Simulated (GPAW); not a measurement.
# Zr L₃-edge XANES of ZrO2 (P4_2/nmc), part 2 of 2

How does the Zr L₃ edge of ZrO2 (P4_2/nmc) move when the bonds are compressed or stretched?

GPAW 26.7.0; X-ray absorption from dipole matrix elements to empty bands, plane-wave PAW PBE.

So far. Step 10 (Spectrum with FCH, Zr atom 1): The scaled spectrum changes by 7 % r.m.s. The highest intensity below 24 eV stays at 2.2 eV.

## 12. Spectrum with FCH, Zr atom 1

Changed against the first core-hole run: volume scale from 1 to 1.06.

xas.py

```python
import numpy as np
from ase import Atoms
from ase.parallel import parprint, paropen
from gpaw import GPAW, PW, FermiDirac, Mixer, MixerDif, setup_paths
from gpaw.test import gen
setup_paths.insert(0, '.')
gen('Zr', name='fch2p', xcname='PBE', corehole=(2, 1, 1), write_xml=True)
from gpaw.mpi import world
world.barrier()

atoms = Atoms('Zr4O8',
    cell=[[-3.66662967, 3.66662967, 0],
     [-3.66662967, -3.66662967, 0],
     [3.66662967, 0, 5.27853558]],
    scaled_positions=[[0.25, 0.75, 0.5],
     [0.75, 0.25, 0.5],
     [0, 0, 0],
     [0.5, 0.5, 0],
     [0.1485, 0.1485, 0.797],
     [0.6485, 0.6485, 0.797],
     [0.8985, 0.8985, 0.297],
     [0.3985, 0.3985, 0.297],
     [0.6015, 0.1015, 0.703],
     [0.1015, 0.6015, 0.703],
     [0.3515, 0.8515, 0.203],
     [0.8515, 0.3515, 0.203]],
    pbc=True)
atoms.calc = calc = GPAW(legacy_gpaw=True, mode=PW(500, force_complex_dtype=True), xc='PBE', setups={0: 'fch2p'},
    kpts={'size': (4, 4, 4), 'gamma': True}, occupations=FermiDirac(0.02),
    charge=0, mixer=Mixer(0.1, 5, 50), maxiter=150,
    convergence={'density': 0.0001, 'eigenstates': 1e-6}, txt='scf.txt')
energy = atoms.get_potential_energy() + calc.get_reference_energy()
ef = calc.get_fermi_level()
out = dict(energy=energy, fermi=ef, forces=atoms.get_forces().tolist())
parprint(f'all-electron energy {energy:.4f} eV, Fermi level {ef:.4f} eV')
ev = np.array([[calc.get_eigenvalues(k, s) for k in range(len(calc.get_ibz_k_points()))] for s in range(calc.get_number_of_spins())])
out['homo'], out['lumo'], out['counts'] = ev[ev < ef].max(), ev[ev > ef].min(), sorted(set((ev < ef).sum((0, 2)).tolist()))
out['filled'] = (ev[:, 0] < ef).sum(1).tolist()

from ase.units import Ha
from gpaw.xas import dipole_matrix_elements
nb = int(calc.get_number_of_electrons() / 2) + 107
top, nb = nb, nb + 8 + nb // 12
nscf = calc.fixed_density(kpts={'size': (5, 5, 5), 'gamma': True}, nbands=nb,
    convergence={'bands': top, 'eigenstates': 5e-3}, maxiter=60, txt='nscf.txt')
cell = atoms.cell.array
ops = [cell.T @ U.T @ np.linalg.inv(cell.T) for U in nscf.wfs.kd.symmetry.op_scc]
filled = [48]  # bands filled in the ground state, by spin
E = np.arange(-6, 34, 0.1)
fwhm = np.interp(E, [4, 25], [1.57, 3.5])
Y, X, zero, highest = 0, 0, 1e9, 1e9
for spin in range(nscf.get_number_of_spins()):
    wfs = nscf.wfs
    mine = wfs.bd.get_slice()  # this rank's bands
    A = dipole_matrix_elements(wfs.setups[0])
    eps = np.zeros((wfs.kd.nibzkpts, nb))
    d = np.zeros((3, A.shape[1], wfs.kd.nibzkpts, nb), complex)
    for kpt in wfs.kpt_u:
        if kpt.s == spin and 0 in kpt.P_ani:
            eps[kpt.k, mine] = kpt.eps_n * Ha
            d[:, :, kpt.k, mine] = (kpt.weight * wfs.nspins / 2) ** 0.5 * np.inner(A, kpt.P_ani[0])
    world.sum(eps)
    world.sum(d)
    T = np.einsum('amkn,bmkn->abkn', d, d.conj()).real
    T = sum(np.einsum('ai,ijkn,bj->abkn', R, T, R) for R in ops) / len(ops)
    empty = np.ones_like(eps, bool) & (np.arange(nb) >= filled[spin])
    zero, highest = min(zero, eps[empty].min()), min(highest, eps[:, top - 1].min())
    lines = [(eps, T, empty)] if spin == 0 else lines + [(eps, T, empty)]
for eps, T, empty in lines:
    f = np.einsum('aakn->akn', T).reshape(3, -1)
    x = eps.ravel() - zero
    w = np.interp(x, E, fwhm) / 2.35482
    g = np.exp(-0.5 * ((E[:, None] - x) / w) ** 2) / (w * (2 * np.pi) ** 0.5)
    Y = Y + (f * empty.ravel()) @ g.T
    X = X + (f * ~empty.ravel()) @ g.T
out.update(E=E.round(2).tolist(), xas=Y.tolist(), xes=X.tolist(), zero=zero, valid=highest - zero, nk=len(eps), nb=nb)
for i in range(0, len(E), 10):
    parprint(f'{E[i]:7.2f}', *(f'{v:10.3e}' for v in Y[:, i]))
import json
with paropen('out.json', 'w') as f:
    json.dump(out, f)
```

On the command line:

```console
$ OMP_NUM_THREADS=1 mpirun -n 4 gpaw python xas.py
```

The job ended after 2.1 min (4 MPI ranks of Arm Neoverse V2, shared host; peak memory 0.44 GiB).

| E (eV) | first run | this run |
| --- | --- | --- |
| -2.0 | 0.01 | 0.02 |
| -1.0 | 0.67 | 0.73 |
| 0.0 | 3.79 | 3.96 |
| 1.0 | 3.67 | 4.16 |
| 2.0 | 4.48 | 4.99 |
| 3.0 | 3.73 | 3.16 |
| 4.0 | 1.31 | 0.90 |
| 5.0 | 0.52 | 0.53 |
| 6.0 | 0.44 | 0.35 |
| 7.0 | 0.23 | 0.15 |
| 8.0 | 0.13 | 0.11 |
| 9.0 | 0.15 | 0.15 |
| 10.0 | 0.17 | 0.18 |
| 11.0 | 0.18 | 0.20 |
| 12.0 | 0.19 | 0.20 |
| 13.0 | 0.20 | 0.19 |
| 14.0 | 0.22 | 0.23 |
| 15.0 | 0.28 | 0.32 |
| 16.0 | 0.39 | 0.45 |
| 17.0 | 0.51 | 0.54 |
| 18.0 | 0.55 | 0.53 |
| 19.0 | 0.50 | 0.47 |
| 20.0 | 0.44 | 0.42 |
| 21.0 | 0.40 | 0.40 |
| 22.0 | 0.39 | 0.39 |
| 23.0 | 0.39 | 0.39 |
| 24.0 | 0.38 | 0.38 |
| 25.0 | 0.36 | 0.37 |
| 26.0 | 0.35 | 0.37 |
| 27.0 | 0.36 | 0.41 |
| 28.0 | 0.40 | 0.47 |
| 29.0 | 0.47 | 0.53 |
| 30.0 | 0.52 | 0.54 |
| 31.0 | 0.53 | 0.53 |
| 32.0 | 0.51 | 0.51 |

Against the first run the r.m.s. difference is 13 %. The highest intensity below 24 eV goes from 2.2 eV (4.62) to 2.0 eV (4.99).

The photon energy of the zero moves by +0.19 eV.

## 13. The volumes side by side

| volume | nearest distance (Å) | shift of the zero (eV) | maximum 1 (eV above own zero) | maximum 2 (eV above own zero) | maximum 3 (eV above own zero) |
| --- | --- | --- | --- | --- | --- |
| 0.94 | 2.040 | -0.23 | 0.4 | 2.6 | 18.4 |
| 0.97 | 2.062 | -0.11 | 0.4 | 2.4 | 18.2 |
| 1 | 2.083 | +0.00 | 0.4 | 2.2 | 17.8 |
| 1.03 | 2.103 | +0.10 | 0.4 | 2.2 | 17.6 |
| 1.06 | 2.123 | +0.19 | 0.4 | 2.0 | 17.4 |

The curves, each shifted by its zero's change so that they share one photon-energy axis, counted from the zero at V × 1:

| E (eV) | V × 0.94 | V × 0.97 | V × 1 | V × 1.03 | V × 1.06 |
| --- | --- | --- | --- | --- | --- |
| -2.0 | 0.04 | 0.02 | 0.01 | 0.01 | 0.01 |
| -1.0 | 1.12 | 0.88 | 0.67 | 0.54 | 0.42 |
| 0.0 | 4.03 | 3.92 | 3.79 | 3.56 | 3.36 |
| 1.0 | 3.07 | 3.39 | 3.67 | 3.99 | 4.27 |
| 2.0 | 4.05 | 4.26 | 4.48 | 4.67 | 4.88 |
| 3.0 | 3.76 | 3.73 | 3.73 | 3.71 | 3.70 |
| 4.0 | 1.48 | 1.40 | 1.31 | 1.26 | 1.18 |
| 5.0 | 0.51 | 0.51 | 0.52 | 0.53 | 0.53 |
| 6.0 | 0.48 | 0.46 | 0.44 | 0.42 | 0.40 |
| 7.0 | 0.28 | 0.25 | 0.23 | 0.20 | 0.18 |
| 8.0 | 0.17 | 0.15 | 0.13 | 0.12 | 0.11 |
| 9.0 | 0.16 | 0.15 | 0.15 | 0.14 | 0.14 |
| 10.0 | 0.17 | 0.17 | 0.17 | 0.17 | 0.18 |
| 11.0 | 0.16 | 0.17 | 0.18 | 0.19 | 0.20 |
| 12.0 | 0.18 | 0.19 | 0.19 | 0.20 | 0.20 |
| 13.0 | 0.20 | 0.20 | 0.20 | 0.19 | 0.19 |
| 14.0 | 0.22 | 0.22 | 0.22 | 0.22 | 0.22 |
| 15.0 | 0.28 | 0.28 | 0.28 | 0.29 | 0.30 |
| 16.0 | 0.37 | 0.38 | 0.39 | 0.41 | 0.42 |
| 17.0 | 0.48 | 0.50 | 0.51 | 0.52 | 0.53 |
| 18.0 | 0.55 | 0.55 | 0.55 | 0.55 | 0.54 |
| 19.0 | 0.52 | 0.51 | 0.50 | 0.49 | 0.48 |
| 20.0 | 0.45 | 0.44 | 0.44 | 0.43 | 0.43 |
| 21.0 | 0.41 | 0.41 | 0.40 | 0.40 | 0.40 |
| 22.0 | 0.39 | 0.39 | 0.39 | 0.39 | 0.40 |
| 23.0 | 0.39 | 0.39 | 0.39 | 0.39 | 0.39 |
| 24.0 | 0.38 | 0.38 | 0.38 | 0.38 | 0.38 |
| 25.0 | 0.36 | 0.36 | 0.36 | 0.36 | 0.37 |
| 26.0 | 0.35 | 0.35 | 0.35 | 0.36 | 0.37 |
| 27.0 | 0.34 | 0.35 | 0.36 | 0.38 | 0.40 |
| 28.0 | 0.36 | 0.38 | 0.40 | 0.43 | 0.46 |
| 29.0 | 0.40 | 0.44 | 0.47 | 0.50 | 0.52 |
| 30.0 | 0.47 | 0.49 | 0.52 | 0.53 | 0.54 |
| 31.0 | 0.51 | 0.52 | 0.53 | 0.53 | 0.53 |
| 32.0 | 0.51 | 0.51 | 0.51 | 0.51 | 0.51 |

## 14. Summary of results

```yaml
absorber_and_edge: Zr L₃, atom 1 of the ground-state input (counted from 1)
surroundings: 4 O at 2.08 Å and 4 O at 2.37 Å (distorted cubic, site symmetry -4m2)
highest_intensity_below_24_ev: 2.2 eV above the zero, height 4.62
```

What this shows: From V × 0.94 to V × 1.06 the nearest distance grows by 0.083 Å and the zero moves by +0.42 eV. Above their own zero, the maxima move from 0.4 to 0.4 eV, from 2.6 to 2.0 eV and from 18.4 to 17.4 eV. The one highest in energy moves most, in the direction that the rule ΔE·R² ≈ constant for scattering resonances gives. The Zr L₃ edge of atom 1, with 4 O at 2.08 Å and 4 O at 2.37 Å (distorted cubic, site symmetry -4m2), has its highest intensity of the first 24 eV at 2.2 eV above the zero, 4.6 times the mean level of the first 20 eV (Gaussian full width 1.57 eV up to 4 eV, rising linearly to 3.5 eV at 25 eV). At the Zr L₃ edge of atom 1 polarisation matters most near 3.2 eV, where the curves differ by 0.9 on this scale. Only the L₃ part is meant: spin–orbit coupling of the core level isn't computed and the L₂ copy isn't added. The script folds with a Gaussian, whereas the core hole's own line is a Lorentzian, so the onset is too steep and the first peak too high. The holes are only 5.1 Å apart, so the shape is probably not converged with cell size; no larger cell was run here. The mesh is coarse (0.28 Å⁻¹ between points), so small maxima may be mesh ripples. The structure is a published determination, not relaxed.

[Logs are printed without paths, hosts, clocks, repeated set-up lines and the standing remarks that a program may print on its own settings, such as how far it seeks lower states.]

[Hosts, paths, dates, database ids (printed as entryN), source tags and the programs' standing remarks are cut or masked in the printed files.]

[Lists of maxima count a maximum above −3 eV only where it reaches 4 % of the highest in the window and stands out from its surroundings by 2 % of it (1.5 % where it reaches 55 %); shoulders and weaker maxima are passed over, and of the rest the first, up to two pre-edge ones and the few strongest are named.]
